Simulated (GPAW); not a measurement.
# Core-hole calculation of the Na K edge in NaHF2 (R-3m)

Aim: the near-edge shape at the Na K edge of NaHF2 (R-3m), and what the core hole does to it.

Main program and level: GPAW 26.7.0; X-ray absorption from dipole matrix elements to empty bands, plane-wave PAW LDA.

**1. Set-up**

Symmetry: R-3m, No. 166, trigonal system. The conventional cell has a = 3.474 Å, b = 3.474 Å, c = 13.750 Å, α = 90.00°, β = 90.00°, γ = 120.00°. Na has 6 F at 2.32 Å nearest. Nearest to F lie 1 H at 1.13 Å and 3 Na at 2.32 Å. Nearest to H lie 2 F at 1.13 Å. Farther neighbours and most contacts between anions are not listed.

Coordinates:

```
Na F H
1.0
     1.73700    1.00286    4.58333
    -1.73700    1.00286    4.58333
     0.00000   -2.00571    4.58333
Na F H
1 2 1
Cartesian
  0.0000 0.0000 0.0000
  0.0000 0.0000 8.0080
  0.0000 0.0000 5.7420
  0.0000 0.0000 6.8750
```

**2. The field without a hole**

The ground state comes first: it tells whether the system has a gap, which decides how the excited electron is treated.

scf.py

```python
import numpy as np
from ase import Atoms
from ase.parallel import parprint, paropen
from gpaw import GPAW, PW, FermiDirac, Mixer, MixerDif, setup_paths
from gpaw.test import gen
setup_paths.insert(0, '.')
gen('Na', name='nch1s', xcname='LDA', corehole=(1, 0, 0), write_xml=True)
from gpaw.mpi import world
world.barrier()

atoms = Atoms('NaF2H',
    cell=[[1.737, 1.00285742, 4.58333333],
     [-1.737, 1.00285742, 4.58333333],
     [0, -2.00571484, 4.58333333]],
    scaled_positions=[[0, 0, 0],
     [0.5824, 0.5824, 0.5824],
     [0.4176, 0.4176, 0.4176],
     [0.5, 0.5, 0.5]],
    pbc=True)
atoms.calc = calc = GPAW(legacy_gpaw=True, mode=PW(500, force_complex_dtype=True), xc='LDA', setups={0: 'nch1s'},
    kpts={'size': (8, 8, 8), 'gamma': True}, occupations=FermiDirac(0.05),
    charge=0, mixer=Mixer(0.1, 5, 50), maxiter=150,
    convergence={'density': 0.0001, 'eigenstates': 1e-6}, txt='scf.txt')
energy = atoms.get_potential_energy() + calc.get_reference_energy()
ef = calc.get_fermi_level()
out = dict(energy=energy, fermi=ef, forces=atoms.get_forces().tolist())
parprint(f'all-electron energy {energy:.4f} eV, Fermi level {ef:.4f} eV')
ev = np.array([[calc.get_eigenvalues(k, s) for k in range(len(calc.get_ibz_k_points()))] for s in range(calc.get_number_of_spins())])
out['homo'], out['lumo'], out['counts'] = ev[ev < ef].max(), ev[ev > ef].min(), sorted(set((ev < ef).sum((0, 2)).tolist()))
out['filled'] = (ev[:, 0] < ef).sum(1).tolist()
import json
with paropen('out.json', 'w') as f:
    json.dump(out, f)
```

Command:

```
OMP_NUM_THREADS=1 mpirun -n 4 gpaw python scf.py
```

Numbers of over 12 decimals in the logs are rounded to 6 here.

The log of the run:

```text
Input parameters:
  convergence: {density: 0.0001,
                eigenstates: 1e-06}
  kpts: {gamma: True,
         size: (8, 8, 8)}
  maxiter: 150
  mixer: {backend: pulay,
          beta: 0.1,
          method: separate,
          nmaxold: 5,
          weight: 50}
  mode: {ecut: 500.0,
         force_complex_dtype: True,
         name: pw}
  occupations: {fixmagmom: False,
                name: fermi-dirac,
                width: 0.05}
  setups: {0: nch1s}

Initialize ...

[... PAW data sets ...]

Reference energy: -9808.755087  # eV

Spin-paired calculation

[... convergence settings ...]
Symmetries present (total): 4
  [... symmetry matrices ...]

512 k-points: 8 x 8 x 8 Monkhorst-Pack grid + [1/16,1/16,1/16]
150 k-points in the irreducible part of the Brillouin zone
       k-points in crystal coordinates                weights
   0:     0.00000000    0.00000000    0.00000000          1/512
   1:     0.00000000    0.00000000    0.12500000          2/512
   2:     0.00000000    0.00000000    0.25000000          2/512
   3:     0.00000000    0.00000000    0.37500000          2/512
   4:     0.00000000    0.00000000    0.50000000          1/512
   5:     0.12500000   -0.12500000    0.00000000          2/512
   6:     0.12500000   -0.12500000    0.12500000          4/512
   7:     0.12500000   -0.12500000    0.25000000          4/512
   8:     0.12500000   -0.12500000    0.37500000          4/512
   9:     0.12500000   -0.12500000    0.50000000          2/512
          ...
 149:     0.50000000    0.50000000    0.50000000          1/512

Wave functions: Plane wave expansion
  Cutoff energy: 500.000 eV
  Number of coefficients (min, max): 1187, 1240
  Pulay-stress correction: 0.000000 eV/Ang^3 (de/decut=0.000000)
  Using FFTW library
  Wavefunction extrapolation:
    Improved wavefunction reuse through dual PAW basis

Occupation numbers: Fermi-Dirac:
  width: 0.0500  # eV

Eigensolver
   Davidson(niter=2)

Densities:
  Coarse grid: 27*27*27 grid
  Fine grid: 54*54*54 grid
  Total Charge: 0.000000

Density mixing:
  Method: separate
  Backend: pulay
  Linear mixing parameter: 0.1
  old densities: 5
  Width of damping distribution: 1.1
  Damping of long wavelength oscillations: 50

[... Hamiltonian set-up ...]
Number of atoms: 4
Number of atomic orbitals: 16
Number of bands in calculation: 16
Number of valence electrons: 22
Bands to converge: occupied

... initialized

Initializing position-dependent things.

Density initialized from atomic densities
Creating initial wave functions:
  16 bands from LCAO basis set

       F

       H
       F

       Na

Atomic positions and initial magnetic moments

Positions:
   0 Na     0.000000    0.000000    0.000000    ( 0.0000,  0.0000,  0.0000)
   1 F      0.000000   -0.000000    8.008000    ( 0.0000,  0.0000,  0.0000)
   2 F      0.000000   -0.000000    5.742000    ( 0.0000,  0.0000,  0.0000)
   3 H      0.000000    0.000000    6.875000    ( 0.0000,  0.0000,  0.0000)

Unit cell:
           periodic     x           y           z      points  spacing
  1. axis:    yes    1.737000    1.002857    4.583333    27     0.1089
  2. axis:    yes   -1.737000    1.002857    4.583333    27     0.1089
  3. axis:    yes    0.000000   -2.005715    4.583333    27     0.1089

  Lengths:   5.002983   5.002983   5.002983
  Angles:   40.631430  40.631430  40.631430

Effective grid spacing dv^(1/3) = 0.1345

iter:   1   -19.297164
iter:   2   -18.914705   -1.53  -1.20
iter:   3   -18.470340   -1.12  -1.28
iter:   4   -18.459587   -2.21  -1.52
iter:   5   -18.445662   -2.44  -1.90
iter:   6   -18.447711   -3.15  -2.75
iter:   7   -18.445476c  -3.74  -2.52
iter:   8   -18.445503c  -3.48  -2.94
iter:   9   -18.445183c  -4.15  -3.08
iter:  10   -18.445179c  -6.71c -4.00c

Converged after 10 iterations.

Dipole moment: (-0.000000, 0.000000, -0.000000) |e|*Ang

Energy contributions relative to reference atoms: (reference = -9808.755087)

Kinetic:        +19.620174
Potential:      -20.291026
External:        +0.000000
XC:             -18.175543
Entropy (-ST):   -0.000000
Local:           +0.401215
SIC:             +0.000000
--------------------------
Free energy:    -18.445179
Extrapolated:   -18.445179

Showing only first 2 kpts
 Kpt  Band  Eigenvalues  Occupancy
  0     9     -4.06030    2.00000
  0    10     -3.99366    2.00000
  0    11      2.76493    0.00000
  0    12      9.03939    0.00000

  1     9     -4.07537    2.00000
  1    10     -3.96789    2.00000
  1    11      3.18922    0.00000
  1    12      9.13949    0.00000

Fermi level: -1.79454

Gap: 6.597 eV
Transition (v -> c):
  (s=0, k=149, n=10, [0.50, 0.50, 0.50]) -> (s=0, k=0, n=11, [0.00, 0.00, 0.00])
Direct/indirect transitions are different
Direct gap: 6.759 eV
Transition at: (s=0, k=0, n=10, [0.00, 0.00, 0.00])

Forces in eV/Ang:
  0 Na    0.00000    0.00000    0.00000
  1 F     0.00000    0.00001    0.39343
  2 F     0.00000   -0.00001   -0.39343
  3 H     0.00000    0.00000    0.00000
Scalar-relativistic atomic LDA calculation for Na (Sodium, Z=11)
Core hole in 1s state (1s occupation: 2.0)
450 radial gridpoints.
|------------------------------------------------|
|------------------------------------------------|
[... the atom generator's iteration count ...]

Energy contributions:
-------------------------
Kinetic:     +161.500230
XC:           -13.538620
Potential:   -309.611169
-------------------------
Total:       -161.649559

state      eigenvalue         ekin         rmax
-----------------------------------------------
1s^2.0 :   -37.779015    55.931653        0.093
2s^2.0 :    -2.070044     6.803056        0.609
2p^6.0 :    -1.059325     5.944816        0.540
3s^1.0 :    -0.103607     0.361914        3.239
3p^0.0 :    -0.028429     0.162927        4.946
-----------------------------------------------
(units: Bohr and Hartree)

Generating PAW setup
Kinetic energy of the core from tauc = 125.663498
Cutoffs:
rc(s)=2.270
rc(p)=2.300
rc(d)=2.340
rc(vbar)=2.330
rc(comp)=2.230
rc(nct)=2.340

Kinetic energy of the core states: 125.469417
Charge: 0.0
Core electrons: 4.0
Valence electrons: 7.0
Pseudo-core charge: 0.145027
Shape function alpha=2.011
Pseudo-electron charge 1.893155
state    eigenvalue         norm
--------------------------------
3s(1) :    -0.103607     0.998378
*s    :     0.896393
2p(6) :    -1.059325     0.124958
3p(0) :    -0.028429     0.994890
*d    :     0.000000
--------------------------------

Diagonalizing with gridspacing h=0.050

state   all-electron     PAW
-------------------------------
3s:      -0.103607    -0.103618
2p:      -1.059325    -1.059594
*d:                    0.024976
*f:                    0.060628
-------------------------------
all-electron energy -9827.2003 eV, Fermi level -1.7945 eV
```

It took 23 s on 4 MPI ranks of Intel Xeon Platinum 8488C (Sapphire Rapids), shared host; peak memory 0.2 GiB; 92 s of CPU time.

The mesh shows a gap of 6.60 eV, so the hole is first treated in a charged cell, without the excited electron.

**3. Spectrum without a core hole, Na atom 1**

Without a hole the spectrum is the empty density of states of the right symmetry on the absorber, weighted by matrix elements. It needs only the small cell and serves as the baseline. The data set with a hole of occupation 0 only carries the core orbital.

The absorber has 6 F at 2.32 Å (distorted octahedral, site symmetry -3m).

xas.py

```python
import numpy as np
from ase import Atoms
from ase.parallel import parprint, paropen
from gpaw import GPAW, PW, FermiDirac, Mixer, MixerDif, setup_paths
from gpaw.test import gen
setup_paths.insert(0, '.')
gen('Na', name='nch1s', xcname='LDA', corehole=(1, 0, 0), write_xml=True)
from gpaw.mpi import world
world.barrier()

atoms = Atoms('NaF2H',
    cell=[[1.737, 1.00285742, 4.58333333],
     [-1.737, 1.00285742, 4.58333333],
     [0, -2.00571484, 4.58333333]],
    scaled_positions=[[0, 0, 0],
     [0.5824, 0.5824, 0.5824],
     [0.4176, 0.4176, 0.4176],
     [0.5, 0.5, 0.5]],
    pbc=True)
atoms.calc = calc = GPAW(legacy_gpaw=True, mode=PW(500, force_complex_dtype=True), xc='LDA', setups={0: 'nch1s'},
    kpts={'size': (8, 8, 8), 'gamma': True}, occupations=FermiDirac(0.02),
    charge=0, mixer=Mixer(0.1, 5, 50), maxiter=150,
    convergence={'density': 0.0001, 'eigenstates': 1e-6}, txt='scf.txt')
energy = atoms.get_potential_energy() + calc.get_reference_energy()
ef = calc.get_fermi_level()
out = dict(energy=energy, fermi=ef, forces=atoms.get_forces().tolist())
parprint(f'all-electron energy {energy:.4f} eV, Fermi level {ef:.4f} eV')
ev = np.array([[calc.get_eigenvalues(k, s) for k in range(len(calc.get_ibz_k_points()))] for s in range(calc.get_number_of_spins())])
out['homo'], out['lumo'], out['counts'] = ev[ev < ef].max(), ev[ev > ef].min(), sorted(set((ev < ef).sum((0, 2)).tolist()))
out['filled'] = (ev[:, 0] < ef).sum(1).tolist()

from ase.units import Ha
from gpaw.xas import dipole_matrix_elements
nb = int(calc.get_number_of_electrons() / 2) + 32
top = nb
nscf = calc.fixed_density(kpts={'size': (8, 8, 8), 'gamma': True},
    convergence={'eigenstates': 1.0}, txt='nscf.txt')
nscf.diagonalize_full_hamiltonian(nbands=nb)
cell = atoms.cell.array
ops = [cell.T @ U.T @ np.linalg.inv(cell.T) for U in nscf.wfs.kd.symmetry.op_scc]
filled = [11]  # bands filled in the ground state, by spin
E = np.arange(-25, 34, 0.1)
fwhm = np.interp(E, [4, 25], [0.9, 3.5])
Y, X, zero, highest = 0, 0, 1e9, 1e9
for spin in range(nscf.get_number_of_spins()):
    wfs = nscf.wfs
    mine = wfs.bd.get_slice()  # this rank's bands
    A = dipole_matrix_elements(wfs.setups[0])
    eps = np.zeros((wfs.kd.nibzkpts, nb))
    d = np.zeros((3, A.shape[1], wfs.kd.nibzkpts, nb), complex)
    for kpt in wfs.kpt_u:
        if kpt.s == spin and 0 in kpt.P_ani:
            eps[kpt.k, mine] = kpt.eps_n * Ha
            d[:, :, kpt.k, mine] = (kpt.weight * wfs.nspins / 2) ** 0.5 * np.inner(A, kpt.P_ani[0])
    world.sum(eps)
    world.sum(d)
    T = np.einsum('amkn,bmkn->abkn', d, d.conj()).real
    T = sum(np.einsum('ai,ijkn,bj->abkn', R, T, R) for R in ops) / len(ops)
    empty = np.ones_like(eps, bool) & (np.arange(nb) >= filled[spin])
    zero, highest = min(zero, eps[empty].min()), min(highest, eps[:, top - 1].min())
    lines = [(eps, T, empty)] if spin == 0 else lines + [(eps, T, empty)]
for eps, T, empty in lines:
    f = np.einsum('aakn->akn', T).reshape(3, -1)
    x = eps.ravel() - zero
    w = np.interp(x, E, fwhm) / 2.35482
    g = np.exp(-0.5 * ((E[:, None] - x) / w) ** 2) / (w * (2 * np.pi) ** 0.5)
    Y = Y + (f * empty.ravel()) @ g.T
    X = X + (f * ~empty.ravel()) @ g.T
out.update(E=E.round(2).tolist(), xas=Y.tolist(), xes=X.tolist(), zero=zero, valid=highest - zero, nk=len(eps), nb=nb)
for i in range(0, len(E), 10):
    parprint(f'{E[i]:7.2f}', *(f'{v:10.3e}' for v in Y[:, i]))
import json
with paropen('out.json', 'w') as f:
    json.dump(out, f)
```

Command:

```
OMP_NUM_THREADS=1 mpirun -n 4 gpaw python xas.py
```

The log of the run:

```text
Input parameters:
  convergence: {density: 0.0001,
                eigenstates: 1e-06}
  kpts: {gamma: True,
         size: (8, 8, 8)}
  maxiter: 150
  mixer: {backend: pulay,
          beta: 0.1,
          method: separate,
          nmaxold: 5,
          weight: 50}
  mode: {ecut: 500.0,
         force_complex_dtype: True,
         name: pw}
  occupations: {fixmagmom: False,
                name: fermi-dirac,
[...]
*d    :     0.000000
--------------------------------

Diagonalizing with gridspacing h=0.050

state   all-electron     PAW
-------------------------------
3s:      -0.103607    -0.103618
2p:      -1.059325    -1.059594
*d:                    0.024976
*f:                    0.060628
-------------------------------
all-electron energy -9827.2003 eV, Fermi level -1.7945 eV
[...]
32.00  5.561e-06  5.561e-06  5.588e-06
  33.00  5.661e-06  5.661e-06  5.127e-06
[key lines of the parts left out:]
Converged after 10 iterations.
Dipole moment: (-0.000000, 0.000000, 0.000000) |e|*Ang
Free energy:    -18.445179
Fermi level: -1.79454
```

Run time: 3 min. Hardware: 4 MPI ranks; peak memory 0.4 GiB.

The Na K spectrum, Na atom 1, no core hole (energy from the lowest empty level; intensity scaled to a mean of 1 over the first 20 eV; polarised curves are means over the symmetry-equivalent atoms):

```csv
E (eV),isotropic,ε ⊥ c,ε ∥ c
-2.00,0.00,0.00,0.00
-1.25,0.00,0.00,0.00
-0.50,0.00,0.00,0.00
0.25,0.01,0.01,0.01
1.00,0.06,0.04,0.08
1.75,0.14,0.09,0.24
2.50,0.22,0.19,0.30
3.25,0.28,0.24,0.35
4.00,0.49,0.47,0.52
4.75,0.59,0.52,0.72
5.50,0.76,0.71,0.88
6.25,0.81,0.72,0.97
7.00,1.00,0.99,1.00
7.75,1.13,1.13,1.13
8.50,1.07,0.93,1.34
9.25,0.92,0.73,1.30
10.00,0.90,0.74,1.21
10.75,1.11,1.04,1.26
11.50,1.80,1.96,1.50
12.25,2.78,3.20,1.93
13.00,2.99,3.39,2.18
13.75,2.24,2.38,1.96
14.50,1.40,1.37,1.47
15.25,0.95,0.89,1.08
16.00,0.79,0.75,0.87
16.75,0.76,0.76,0.77
17.50,0.80,0.82,0.74
18.25,0.85,0.92,0.73
19.00,0.93,1.02,0.76
19.75,1.00,1.08,0.83
20.50,1.03,1.09,0.89
21.25,1.01,1.06,0.91
22.00,0.94,0.98,0.87
22.75,0.85,0.87,0.81
23.50,0.75,0.74,0.77
24.25,0.68,0.63,0.78
25.00,0.63,0.54,0.80
25.75,0.58,0.47,0.81
26.50,0.54,0.42,0.80
27.25,0.52,0.38,0.79
28.00,0.51,0.36,0.79
28.75,0.50,0.36,0.78
29.50,0.50,0.38,0.74
30.25,0.49,0.40,0.66
31.00,0.47,0.43,0.56
31.75,0.46,0.46,0.48
```

Main maxima below 24 eV (height): 7.7 eV (1.13), 12.8 eV (3.05) and 20.6 eV (1.03). A K edge sees empty p states on the absorber.

The same matrix elements for filled bands give the Na K emission of Na atom 1 (ground-state approximation; energy from the lowest empty level, largest value 1):

```csv
E (eV),emission
-24.00,0.10
-23.25,0.00
-22.50,0.00
-21.75,0.00
-21.00,0.00
-20.25,0.00
-19.50,0.00
-18.75,0.00
-18.00,0.00
-17.25,0.00
-16.50,0.00
-15.75,0.00
-15.00,0.00
-14.25,0.00
-13.50,0.00
-12.75,0.00
-12.00,0.00
-11.25,0.00
-10.50,0.00
-9.75,0.00
-9.00,0.00
-8.25,0.00
-7.50,0.01
-6.75,0.00
-6.00,0.00
-5.25,0.00
-4.50,0.00
-3.75,0.00
-3.00,0.00
-2.25,0.00
-1.50,0.00
-0.75,0.00
0.00,0.00
0.75,0.00
1.50,0.00
2.25,0.00
3.00,0.00
```

Emission maxima: -24.8 eV (1.00).

**4. Supercell without a hole, the energy reference**

The photon energy needs a difference of total energies, so the cell and mesh of the coming hole run are first run without a hole.

Changes to scf.py since step 2:

```diff
@@ -10,13 +10,25 @@
 
-atoms = Atoms('NaF2H',
-    cell=[[1.737, 1.00285742, 4.58333333],
-     [-1.737, 1.00285742, 4.58333333],
-     [0, -2.00571484, 4.58333333]],
+atoms = Atoms('Na4F8H4',
+    cell=[[3.474, -2.00571484, 4.58333333],
+     [-3.474, -2.00571484, 4.58333333],
+     [0, -4.01142967, -4.58333333]],
     scaled_positions=[[0, 0, 0],
-     [0.5824, 0.5824, 0.5824],
-     [0.4176, 0.4176, 0.4176],
-     [0.5, 0.5, 0.5]],
+     [0.5, 0.5, 0],
+     [0, 0.5, 0.5],
+     [0.5, 0, 0.5],
+     [0.5824, 0.5824, 0.4176],
+     [0.0824, 0.0824, 0.4176],
+     [0.5824, 0.0824, 0.9176],
+     [0.0824, 0.5824, 0.9176],
+     [0.4176, 0.4176, 0.5824],
+     [0.9176, 0.9176, 0.5824],
+     [0.4176, 0.9176, 0.0824],
+     [0.9176, 0.4176, 0.0824],
+     [0.5, 0.5, 0.5],
+     [0, 0, 0.5],
+     [0.5, 0, 0],
+     [0, 0.5, 0]],
     pbc=True)
 atoms.calc = calc = GPAW(legacy_gpaw=True, mode=PW(500, force_complex_dtype=True), xc='LDA', setups={0: 'nch1s'},
-    kpts={'size': (8, 8, 8), 'gamma': True}, occupations=FermiDirac(0.05),
+    kpts={'size': (3, 3, 3), 'gamma': True}, occupations=FermiDirac(0.02),
     charge=0, mixer=Mixer(0.1, 5, 50), maxiter=150,
```

Command:

```
OMP_NUM_THREADS=1 mpirun -n 4 gpaw python scf.py
```

The log of the run:

```text
Input parameters:
  convergence: {density: 0.0001,
                eigenstates: 1e-06}
  kpts: {gamma: True,
         size: (3, 3, 3)}
  maxiter: 150
  mixer: {backend: pulay,
          beta: 0.1,
          method: separate,
          nmaxold: 5,
          weight: 50}
  mode: {ecut: 500.0,
         force_complex_dtype: True,
         name: pw}
  occupations: {fixmagmom: False,
                name: fermi-dirac,
[...]
3s(1) :    -0.103607     0.998378
*s    :     0.896393
2p(6) :    -1.059325     0.124958
3p(0) :    -0.028429     0.994890
*d    :     0.000000
--------------------------------

Diagonalizing with gridspacing h=0.050

state   all-electron     PAW
-------------------------------
3s:      -0.103607    -0.103618
2p:      -1.059325    -1.059594
*d:                    0.024976
*f:                    0.060628
-------------------------------
all-electron energy -39308.7970 eV, Fermi level -1.8060 eV
[key lines of the parts left out:]
Converged after 12 iterations.
Dipole moment: (0.000000, -0.000000, 0.000000) |e|*Ang
Free energy:    -73.776659
Fermi level: -1.80597
```

The job ended after 20 s (4 MPI ranks; peak memory 0.24 GiB; 78 s of CPU time).

Reference energy: -39308.797 eV with the cores included.

(Continued in part 2 of 3.)

[Banner, clock and machine lines of the logs are left out without a mark of their own.]

[Logs are printed without paths, hosts, clocks, repeated set-up lines and the standing remarks that a program may print on its own settings, such as how far it seeks lower states.]

[Hosts, paths, dates, database ids (printed as entryN), source tags and the programs' standing remarks are cut or masked in the printed files.]

[Lists of maxima count a maximum above −3 eV only where it reaches 4 % of the highest in the window and stands out from its surroundings by 2 % of it (1.5 % where it reaches 55 %); shoulders and weaker maxima are passed over, and of the rest the first, up to two pre-edge ones and the few strongest are named.]
